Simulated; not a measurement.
# Collinear magnetic orders of AlFe3C

A self-consistent run ends on one state, which hangs on the start. Several orders of AlFe3C are therefore started and their energies compared.

Calculated with an electronic-structure code; PBEsol; plane-wave spin-polarised DFT, collinear, default PAW files, self-consistent single point.

## Step 1: Set-up

Symmetry: Pm-3m, No. 221, cubic system. The conventional cell has a = 3.790 Å, b = 3.790 Å, c = 3.790 Å, α = 90.00°, β = 90.00°, γ = 90.00°. Nearest to Al lie 12 Fe at 2.68 Å. Fe has 2 C at 1.89 Å and 4 Al at 2.68 Å and 8 Fe at 2.68 Å nearest. C has 6 Fe at 1.89 Å nearest. Farther neighbours are not listed.

## Step 2: Order 1, typed as ferro +++

The density is converged from the given moments; the state reached depends on that start.

All moments start parallel, the simplest order.

Input file input.yaml:

```yaml
crystal:
  lattice:
    - [3.78977536, 0.0, 0.0]
    - [0.0, 3.78977536, 0.0]
    - [0.0, 0.0, 3.78977536]
  atoms:
    - { symbol: Al, position: [0.0, 0.0, 0.0] }
    - { symbol: Fe, position: [0.0, 0.5, 0.5], spin: 2.8 }
    - { symbol: Fe, position: [0.5, 0.5, 0.0], spin: 2.8 }
    - { symbol: Fe, position: [0.5, 0.0, 0.5], spin: 2.8 }
    - { symbol: C, position: [0.5, 0.5, 0.5] }
magnetization:
  spin_polarized: true
kpoints:
  mp_grid: { grid: [10, 10, 10] }
hamiltonian:
  xc: pbesol
scf:
  occupations: { method: fermi_dirac, width: 0.1 }
  lower_state_search: "off"
checkpoint:
  write: ground.run
  compress: false
  write_wavefunctions: false
  write_every: 100000
```

On the command line:

```sh
> dft run input.yaml --threads 4 --pin off --max-ram 8192MiB --backend cpu --events-out ev --progress --plain --runs-dir out
```

Numbers of over 12 decimals in the logs are rounded to 6 here.

The log of the run:

```text
Engine: dft, x86_64-unknown-linux-gnu
Pseudopotentials: kind: paw
Pseudopotential: Al, paw, valence charge 3, recommended cutoff 420 eV (normal), Al.paw
Pseudopotential: Fe, paw, valence charge 16, recommended cutoff 420 eV (normal), Fe.paw
Pseudopotential: C, paw, valence charge 4, recommended cutoff 420 eV (normal), C.paw
Functional definition: PBEsol
  exchange = pbesol_x
  correlation = pbesol_c
Crystal: 5 atoms, lattice volume = 54.430 Å³
Basis set: ecut = 420 eV, 1045 PW (Γ)
Bands: 39, of which v1, the nominal top of the filled ones, is band 28 counted from 1 (27 counted from 0)
Symmetry: 48 space group operations
Space group: Pm-3m (ITA 221), of the structure as read, at distance tolerance 3.8e-5 Å
Magnetic group: BNS 221.92 (UNI 1594), of the structure as read, at distance tolerance 3.8e-5 Å
k-points: 56 of 1000
Non-local potential: Al, projectors of the file, l = 0: 2, l = 1: 2, l = 2: 1
Non-local potential: Fe, projectors of the file, l = 0: 3, l = 1: 2, l = 2: 3, l = 3: 1
Non-local potential: C, projectors of the file, l = 0: 2, l = 1: 2, l = 2: 1
PAW form: soft (Blöchl's): semilocal exchange-correlation on the pseudo side does not see the compensation charge
PAW frozen core: Al, regenerated for the run's functional, and the local potential with it (the file was generated under x = pbe(κ = 0.804, μ = 0.219515), c = pbe(β = 0.066725))
PAW frozen core: Fe, regenerated for the run's functional, and the local potential with it (the file was generated under x = pbe(κ = 0.804, μ = 0.219515), c = pbe(β = 0.066725))
PAW frozen core: C, regenerated for the run's functional, and the local potential with it (the file was generated under x = pbe(κ = 0.804, μ = 0.219515), c = pbe(β = 0.066725))
PAW one-centre angular grid: Al, 110 points (default); XC on 64 Gauss nodes
PAW one-centre angular grid: Fe, 590 points (default); XC on 64 Gauss nodes
PAW one-centre angular grid: C, 110 points (default); XC on 64 Gauss nodes
Initial density: superposition of atomic densities (chi_scale 0.1, normalization cell, long waves kept (reshape's long-wave potential 0.00 eV rms))
Starting moments: Σ|m| = 8.4 μB on 3 of 5 sites
Initial wavefunctions: pseudopotential atomic-orbital guess
Functional: x = pbesol(κ = 0.804, μ = 0.123457), c = pbesol(β = 0.046)
SCF iter   1: F=—  HF=-14118.991158 eV  |F-HF|=—  |Δ(HF+E_count)|=         —  Δρ=5.97e-2 (↑5.97e-2 ↓5.81e-2)  dr2=3.69e0  dr2_m=1.34e0  M=5.899 μB ∫|m|=6.393 μB  β_m=0.30  ethr=3.10e-3  ⟨swp⟩=6.2  Hψ=15393  notcnv=0  defer=1
preconditioner: auto → Kerker (q_TF=auto, 2.733 Å⁻¹)  [metal: Δε(μ)=0.019 eV  Ē_g=8.518 eV  σ=0.100 eV  W_gap=0.05  n_scr=18 (ndim 8)  ℏωp=28.0 eV  f_vac=0.000  D(μ)=4.19/eV (n_scr^D=56)]
spin=Collinear: Kerker preconditioning applied to the charge; magnetization (m = ρ↑ − ρ↓) channel mixes plain (no charge-response kernel on spin).
SCF iter   2: F=—  HF=-14118.830428 eV  |F-HF|=—  |Δ(HF+E_count)|=   1.61e-1  Δρ=5.17e-2 (↑5.17e-2 ↓4.60e-2)  dr2=1.84e0  dr2_m=1.01e0  M=5.593 μB ∫|m|=6.182 μB  β_m=0.30  ethr=3.10e-3  ⟨swp⟩=2.0  Hψ=6082  notcnv=0  defer=230
SCF iter   3: F=—  HF=-14118.529033 eV  |F-HF|=—  |Δ(HF+E_count)|=   3.01e-1  Δρ=4.35e-2 (↑4.35e-2 ↓4.14e-2)  dr2=1.96e-1  dr2_m=8.59e-1  M=5.208 μB ∫|m|=5.912 μB  β_m=0.30  ethr=3.10e-3  ⟨swp⟩=2.4  Hψ=7009  notcnv=0  defer=230
SCF iter   4: F=—  HF=-14118.604650 eV  |F-HF|=—  |Δ(HF+E_count)|=   7.56e-2  Δρ=3.66e-2 (↑3.66e-2 ↓3.52e-2)  dr2=7.43e-2  dr2_m=6.28e-1  M=4.988 μB ∫|m|=5.737 μB  β_m=0.30  ethr=3.56e-4  ⟨swp⟩=2.0  Hψ=5911  notcnv=0  defer=235
SCF iter   5: F=—  HF=-14118.655029 eV  |F-HF|=—  |Δ(HF+E_count)|=   5.04e-2  Δρ=3.04e-2 (↑3.00e-2 ↓3.04e-2)  dr2=2.39e-3  dr2_m=4.55e-1  M=4.803 μB ∫|m|=5.585 μB  β_m=0.30  ethr=1.35e-4  ⟨swp⟩=2.0  Hψ=6904  notcnv=0  defer=235
SCF iter   6: F=—  HF=-14118.708635 eV  |F-HF|=—  |Δ(HF+E_count)|=   5.36e-2  Δρ=2.75e-2 (↑2.72e-2 ↓2.75e-2)  dr2=1.62e-3  dr2_m=3.72e-1  M=4.609 μB ∫|m|=5.412 μB  β_m=0.30  ethr=4.35e-6  ⟨swp⟩=2.2  Hψ=6784  notcnv=0  defer=235
SCF iter   7: F=—  HF=-14118.747943 eV  |F-HF|=—  |Δ(HF+E_count)|=   3.93e-2  Δρ=2.47e-2 (↑2.47e-2 ↓2.45e-2)  dr2=2.98e-4  dr2_m=3.02e-1  M=4.442 μB ∫|m|=5.256 μB  β_m=0.30  ethr=2.95e-6  ⟨swp⟩=2.0  Hψ=6428  notcnv=0  defer=235
SCF iter   8: F=—  HF=-14118.778327 eV  |F-HF|=—  |Δ(HF+E_count)|=   3.04e-2  Δρ=2.26e-2 (↑2.26e-2 ↓2.26e-2)  dr2=6.17e-4  dr2_m=2.55e-1  M=4.280 μB ∫|m|=5.099 μB  β_m=0.30  ethr=5.41e-7  ⟨swp⟩=2.1  Hψ=7323  notcnv=0  defer=235
SCF iter   9: F=—  HF=-14118.802413 eV  |F-HF|=—  |Δ(HF+E_count)|=   2.41e-2  Δρ=2.08e-2 (↑2.08e-2 ↓2.08e-2)  dr2=7.03e-4  dr2_m=2.15e-1  M=4.135 μB ∫|m|=4.955 μB  β_m=0.30  ethr=5.41e-7  ⟨swp⟩=2.0  Hψ=7183  notcnv=0  defer=236
SCF iter  10: F=—  HF=-14118.822277 eV  |F-HF|=—  |Δ(HF+E_count)|=   1.99e-2  Δρ=1.93e-2 (↑1.93e-2 ↓1.93e-2)  dr2=1.59e-3  dr2_m=1.84e-1  M=4.000 μB ∫|m|=4.817 μB  β_m=0.30  ethr=5.41e-7  ⟨swp⟩=2.0  Hψ=7027  notcnv=0  defer=237
[...]
spin-set hold released at iteration 11 (site moments contracting): the magnetisation degrees of freedom join the quasi-Newton model from the next iteration; the mixer history was flushed
SCF iter  12: F=—  HF=-14118.851616 eV  |F-HF|=—  |Δ(HF+E_count)|=   1.33e-2  Δρ=1.62e-2 (↑1.62e-2 ↓1.61e-2)  dr2=1.09e-3  dr2_m=1.29e-1  M=3.779 μB ∫|m|=4.579 μB  β_m=0.20  ethr=5.41e-7  ⟨swp⟩=2.1  Hψ=7068  notcnv=0  defer=239
SCF iter  13: F=—  HF=-14118.886532 eV  |F-HF|=—  |Δ(HF+E_count)|=   3.49e-2  Δρ=1.08e-2 (↑1.04e-2 ↓1.08e-2)  dr2=8.31e-4  dr2_m=5.53e-2  M=3.462 μB ∫|m|=4.211 μB  β_m=0.59  ethr=5.41e-7  ⟨swp⟩=2.8  Hψ=8531  notcnv=0  defer=234
SCF iter  14: F=—  HF=-14118.909078 eV  |F-HF|=—  |Δ(HF+E_count)|=   2.25e-2  Δρ=3.04e-3 (↑1.52e-3 ↓3.04e-3)  dr2=3.67e-3  dr2_m=1.69e-3  M=2.978 μB ∫|m|=3.569 μB  β_m=0.58  ethr=5.41e-7  ⟨swp⟩=3.2  Hψ=10173  notcnv=0  defer=233
SCF iter  15: F=—  HF=-14118.909253 eV  |F-HF|=—  |Δ(HF+E_count)|=   1.75e-4  Δρ=1.36e-3 (↑1.36e-3 ↓1.01e-3)  dr2=3.61e-4  dr2_m=5.34e-4  M=3.018 μB ∫|m|=3.617 μB  β_m=0.63  ethr=5.41e-7  ⟨swp⟩=2.0  Hψ=7781  notcnv=0  defer=235
SCF iter  16: F=—  HF=-14118.909343 eV  |F-HF|=—  |Δ(HF+E_count)|=   9.01e-5  Δρ=1.11e-3 (↑9.26e-4 ↓1.11e-3)  dr2=4.88e-5  dr2_m=5.08e-4  M=3.073 μB ∫|m|=3.680 μB  β_m=0.66  ethr=5.41e-7  ⟨swp⟩=2.1  Hψ=6599  notcnv=0  defer=235
SCF iter  17: F=—  HF=-14118.909538 eV  |F-HF|=—  |Δ(HF+E_count)|=   1.95e-4  Δρ=3.42e-4 (↑2.15e-4 ↓3.42e-4)  dr2=8.11e-6  dr2_m=3.78e-5  M=3.043 μB ∫|m|=3.637 μB  β_m=0.80  ethr=8.87e-8  ⟨swp⟩=2.0  Hψ=6625  notcnv=0  defer=235
SCF iter  18: F=—  HF=-14118.909558 eV  |F-HF|=—  |Δ(HF+E_count)|=   2.00e-5  Δρ=5.67e-5 (↑3.78e-5 ↓5.67e-5)  dr2=2.24e-7  dr2_m=1.01e-6  M=3.032 μB ∫|m|=3.622 μB  β_m=0.90  ethr=1.47e-8  ⟨swp⟩=2.2  Hψ=6860  notcnv=0  defer=235
iter 19 met the thresholds in force, and the SCF goes on: an eigenvalue changes by 0.58 meV, over its tolerance of 0.50 meV (output.eigenvalues, Limitations)
SCF iter  19: F=-14118.909559 eV  HF=-14118.909559 eV  |F-HF|=2.59e-8  |Δ(HF+E_count)|=   8.22e-7  Δρ=8.29e-6 (↑8.29e-6 ↓6.49e-6)  dr2=3.52e-8  dr2_m=1.54e-8  M=3.030 μB ∫|m|=3.619 μB  β_m=0.90  ethr=1.82e-10  ⟨swp⟩=3.0  Hψ=10809  notcnv=0
SCF iter  20: F=-14118.909559 eV  HF=-14118.909559 eV  |F-HF|=4.46e-10  |Δ(HF+E_count)|=   4.55e-9  Δρ=1.71e-6 (↑1.71e-6 ↓1.11e-6)  dr2=9.59e-10  dr2_m=3.42e-10  M=3.030 μB ∫|m|=3.619 μB  ethr=6.40e-11  ⟨swp⟩=1.0  Hψ=11045  notcnv=0
SCF 1 converged in 20 iterations: F = -14118.909559 eV  dr2 = 9.59e-10
  greatest PAW one-centre occupation: 1.001 electrons in one spin orbital (limit 2), on the Fe atom at site 1 (counted from 0), in its partial waves of l = 1
SCF converged after 20 iterations
an eigenvalue changed by more than its tolerance at an iteration that met the thresholds in force, so the SCF went on 1 time: the last check found none over its tolerance
Magnetization: 3.0295 μB (29.0148 up, 25.9852 down)
Absolute magnetization: 3.6187 μB (∫|ρ↑−ρ↓|, with the PAW one-centre terms)
Spin contamination: 0.0486 ħ² per cell (⟨S²⟩ above its minimum at these occupations)
Per-site moments (μB) at R_I (Å): [(-0.082504, 1.105408), (1.008805, 0.781641168), (1.008805, 0.781641168), (1.008805, 0.781641168), (-0.091855, 0.781641168)]
Free energy (F): -14118.909559 eV
Harris-Foulkes:  -14118.909559 eV  (|F-HF|=4.46e-10)
Internal energy: -14118.748059 eV  (E = F + TS)
E sigma→0 (E₀):  -14118.828809 eV
Entropy (-TS):   -0.161500 eV (-32.300 meV/atom)
Fermi energy:    15.341406 eV
--- Per-component energies (eV) ---
  E_band       = -737.708070
  E_kinetic    = 1173.992927
  E_local      = -8022.886158  (includes V_loc(G=0)·N_el)
  E_nonlocal   = 687.937566
  E_hartree    = 3432.239076
  E_xc         = -441.554799
  E_vxc        = -546.955784  (∫ρ·V_xc dr)
  E_paw        = -4549.421208  (= ΣΔE_a)
  E_vpaw       = -894.279409  (= ΣTr[D̂ρ^β])
  E_aug_tail   = 0.002874  (compensation charges beyond the density's cutoff)
  E_ewald      = -6399.636181
  E_core_change = 0.577845  (= ΣΔE_core)
  E_smearing   = -0.161500  (= −TS)
  E_closure    = 0.000000  (closes the sum)
  Σ components = -14118.909559   (vs F -14118.909559, Δ=0.00e0)
```

Run time: 6 s. Hardware: 4 threads of Intel Xeon 6975P-C (Granite Rapids), shared host; peak memory 0.53 GiB; 20 s of CPU time.

Site moment by atom:

```csv
atom,site moment (μB)
Al1,-0.08
Fe2,1.01
Fe3,1.01
Fe4,1.01
C5,-0.09
```

The run ends ferromagnetic, with moments up to 1.01 μB.

## Step 3: Order 2, typed as ferri ++−

Now an order with opposed moments, at the same cutoff and smearing.

input.yaml: that of step 2 with these lines changed.

```diff
@@ -9,3 +9,3 @@
     - { symbol: Fe, position: [0.5, 0.5, 0.0], spin: 2.8 }
-    - { symbol: Fe, position: [0.5, 0.0, 0.5], spin: 2.8 }
+    - { symbol: Fe, position: [0.5, 0.0, 0.5], spin: -2.8 }
     - { symbol: C, position: [0.5, 0.5, 0.5] }
```

The log of the run:

```text
[...]
Crystal: 5 atoms, lattice volume = 54.430 Å³
Basis set: ecut = 420 eV, 1045 PW (Γ)
Bands: 39, of which v1, the nominal top of the filled ones, is band 28 counted from 1 (27 counted from 0)
Symmetry: 16 space group operations
[...]
k-points: 126 of 1000
[...]
Starting moments: Σ|m| = 8.4 μB on 3 of 5 sites
[...]
SCF iter   1: F=—  HF=-14118.993179 eV  |F-HF|=—  |Δ(HF+E_count)|=         —  Δρ=6.39e-2 (↑6.39e-2 ↓5.82e-2)  dr2=3.75e0  dr2_m=1.39e0  M=2.340 μB ∫|m|=6.378 μB  β_m=0.30  ethr=3.10e-3  ⟨swp⟩=5.6  Hψ=33887  notcnv=0  defer=142
[...]
SCF iter  45: F=-14118.909559 eV  HF=-14118.909559 eV  |F-HF|=1.92e-8  |Δ(HF+E_count)|=   4.37e-7  Δρ=6.75e-6 (↑1.92e-6 ↓6.75e-6)  dr2=2.27e-8  dr2_m=5.36e-9  M=3.030 μB ∫|m|=3.619 μB  ethr=1.82e-10  ⟨swp⟩=1.2  Hψ=25546  notcnv=0
SCF 1 converged in 45 iterations: F = -14118.909559 eV  dr2 = 2.27e-8
[...]
SCF converged after 45 iterations
Magnetization: 3.0296 μB (29.0148 up, 25.9852 down)
Absolute magnetization: 3.6188 μB (∫|ρ↑−ρ↓|, with the PAW one-centre terms)
[...]
Per-site moments (μB) at R_I (Å): [(-0.082508, 1.105408), (1.008804, 0.781641168), (1.008804, 0.781641168), (1.008900, 0.781641168), (-0.091862, 0.781641168)]
Free energy (F): -14118.909559 eV
[...]
Internal energy: -14118.748062 eV  (E = F + TS)
E sigma→0 (E₀):  -14118.828811 eV
Entropy (-TS):   -0.161496 eV (-32.299 meV/atom)
Fermi energy:    15.341391 eV
[...]
```

Wall time 22 s (4 threads); peak memory 0.69 GiB.

Site moment by atom:

```csv
atom,site moment (μB)
Al1,-0.08
Fe2,1.01
Fe3,1.01
Fe4,1.01
C5,-0.09
```

The run ends ferromagnetic, with moments up to 1.01 μB; some typed moments turned over.

## Step 4: Run 3 (antiferro q=(0,1/2,1/2) +−+−+−)

Wavevectors q are in fractions of the reciprocal vectors of the first cell as typed.

This order needs a doubled cell of 10 atoms.

input.yaml, the sections that differ from step 3:

```yaml
crystal:
  lattice:
    - [3.78977536, 0.0, 0.0]
    - [0.0, 7.57955072, 0.0]
    - [0.0, 3.78977536, 3.78977536]
  atoms:
    - { symbol: Al, position: [0.0, 0.0, 0.0] }
    - { symbol: Al, position: [0.0, 0.5, 0.0] }
    - { symbol: Fe, position: [0.0, 0.0, 0.5], spin: 2.8 }
    - { symbol: Fe, position: [0.0, 0.5, 0.5], spin: -2.8 }
    - { symbol: Fe, position: [0.5, 0.25, 0.0], spin: 2.8 }
    - { symbol: Fe, position: [0.5, 0.75, 0.0], spin: -2.8 }
    - { symbol: Fe, position: [0.5, 0.75, 0.5], spin: 2.8 }
    - { symbol: Fe, position: [0.5, 0.25, 0.5], spin: -2.8 }
    - { symbol: C, position: [0.5, 0.0, 0.5] }
    - { symbol: C, position: [0.5, 0.5, 0.5] }
kpoints:
  mp_grid: { grid: [10, 5, 10] }
# magnetization, hamiltonian, scf, checkpoint: as in step 3
```

The log of the run:

```text
[...]
Crystal: 10 atoms, lattice volume = 108.861 Å³
Basis set: ecut = 420 eV, 2101 PW (Γ)
Bands: 77, of which v1, the nominal top of the filled ones, is band 55 counted from 1 (54 counted from 0)
Symmetry: 4 space group operations
[...]
k-points: 108 of 500 (time reversal used)
[...]
Starting moments: Σ|m| = 16.8 μB on 6 of 10 sites
[...]
Free energy (F): -28237.720201 eV
[...]
Internal energy: -28237.344685 eV  (E = F + TS)
E sigma→0 (E₀):  -28237.532443 eV
Entropy (-TS):   -0.375517 eV (-37.552 meV/atom)
Fermi energy:    15.229370 eV
[...]
[key lines of the parts left out:]
SCF converged after 23 iterations
Magnetization: 0.0000 μB (55.0000 up, 55.0000 down)
```

Wall time 35 s (4 threads); peak memory 1.3 GiB.

Site moment by atom:

```csv
atom,site moment (μB)
Al1,0.00
Al2,0.00
Fe3,1.20
Fe4,-1.20
Fe5,0.64
Fe6,-0.64
Fe7,0.64
Fe8,-0.64
C9,-0.02
C10,0.02
```

The run ends antiferromagnetic, with moments up to 1.20 μB, 9.89 meV an atom above the first run in free energy.

## Step 5: Start 4: antiferro q=(1/2,1/2,1/2) +−+−+−

The density is converged from the given moments; the state reached depends on that start.

This order needs a doubled cell of 10 atoms.

This run holds the same structure in another cell (a 3.790 → 7.580 Å, b 7.580 → 5.360 Å, α 45.0 → 60.0°, β 90.0 → 45.0°, γ 90.0 → 45.0°).

input.yaml, the sections that differ from step 4:

```yaml
crystal:
  lattice:
    - [7.57955072, 0.0, 0.0]
    - [3.78977536, 3.78977536, 0.0]
    - [3.78977536, 0.0, 3.78977536]
  atoms:
    - { symbol: Al, position: [0.0, 0.0, 0.0] }
    - { symbol: Al, position: [0.5, 0.0, 0.0] }
    - { symbol: Fe, position: [0.5, 0.5, 0.5], spin: 2.8 }
    - { symbol: Fe, position: [0.0, 0.5, 0.5], spin: -2.8 }
    - { symbol: Fe, position: [0.0, 0.5, 0.0], spin: 2.8 }
    - { symbol: Fe, position: [0.5, 0.5, 0.0], spin: -2.8 }
    - { symbol: Fe, position: [0.0, 0.0, 0.5], spin: 2.8 }
    - { symbol: Fe, position: [0.5, 0.0, 0.5], spin: -2.8 }
    - { symbol: C, position: [0.75, 0.5, 0.5] }
    - { symbol: C, position: [0.25, 0.5, 0.5] }
kpoints:
  mp_grid: { grid: [5, 10, 10] }
# magnetization, hamiltonian, scf, checkpoint: as in step 4
```

The log of the run:

```text
[...]
Crystal: 10 atoms, lattice volume = 108.861 Å³
Basis set: ecut = 420 eV, 2109 PW (Γ)
Bands: 77, of which v1, the nominal top of the filled ones, is band 55 counted from 1 (54 counted from 0)
Symmetry: 12 space group operations
[...]
k-points: 58 of 500
[...]
Starting moments: Σ|m| = 16.8 μB on 6 of 10 sites
[...]
Free energy (F): -28237.654402 eV
[...]
Internal energy: -28237.235659 eV  (E = F + TS)
E sigma→0 (E₀):  -28237.445031 eV
Entropy (-TS):   -0.418742 eV (-41.874 meV/atom)
Fermi energy:    15.253904 eV
[...]
[key lines of the parts left out:]
SCF converged after 21 iterations
Magnetization: 0.0000 μB (55.0000 up, 55.0000 down)
```

Run time: 12 s. Hardware: 4 threads; peak memory 0.97 GiB.

The run ends antiferromagnetic, with moments up to 0.791 μB, 16.5 meV an atom above the first run in free energy.

(Part 1 of 2 ends here.)

[Logs and program files are shortened in this print: banners, set-up blocks, solver, clock and traceback lines can be left out without a mark of their own.]

[Logs are printed without paths, hosts, clocks, repeated set-up lines and the standing remarks that a program may print on its own settings, such as how far it seeks lower states.]

[Hosts, paths, dates, database ids (printed as entryN), source tags and the programs' standing remarks are cut or masked in the printed files.]

[Where a cell is said to come from a database of computed structures, the database is the Materials Project.]
